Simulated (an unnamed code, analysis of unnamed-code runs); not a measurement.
### Migration in CsBr (Pm-3m): Br_i by the interstitialcy path, charge −1

The cell holds 55 atoms: 27 Cs and 28 Br. Cell: a = 12.728 Å, b = 12.728 Å, c = 12.728 Å, α = 90.0°, β = 90.0°, γ = 90.0°. It derives from CsBr (space group Pm-3m). Nearest the centre at fractional (0.750, 0.167, 0.792): Br55 at 0.53 Å, Br42 at 2.74 Å, Cs43 at 3.22 Å, Cs37 at 3.22 Å, Cs41 at 3.38 Å, Cs47 at 3.38 Å, Br24 at 3.41 Å, Cs11 at 3.79 Å. The cell carries charge −1.

- method: plane-wave PAW DFT, PBEsol; relaxation of all atoms of a defect supercell at fixed charge in a uniform background; PAW set soft_1 (and 1 further level or step)
- program: unnamed code
- settings of one run: cutoff 420 eV, 1×1×1 k-mesh, hop length ideal 2.3717 Å, PAW set soft 1
- cost: 3 runs, 30 min in all on 4 threads of Arm Neoverse N1, shared host (the runs of this entry)
- notes: The cell carries charge −1 in a uniform background. One k-point samples the zone, so gaps and level spacings can miss the band edges. What this leaves open: one k-point off the zone centre stands for the whole zone; spin–orbit coupling, which can matter with heavy atoms, is left out.
- end less start: -0.09 eV
- hop length: 1.01 Å
- band iterations, as the log counts them: 4

No image lies above both ends, so there is no barrier between them: the higher end is not a stable place at this charge. No image-charge correction is applied; it largely cancels along a path if the charge stays localised alike.

[Hosts, paths, dates, database ids (printed as entryN), source tags and the programs' standing remarks are cut or masked in the printed files.]
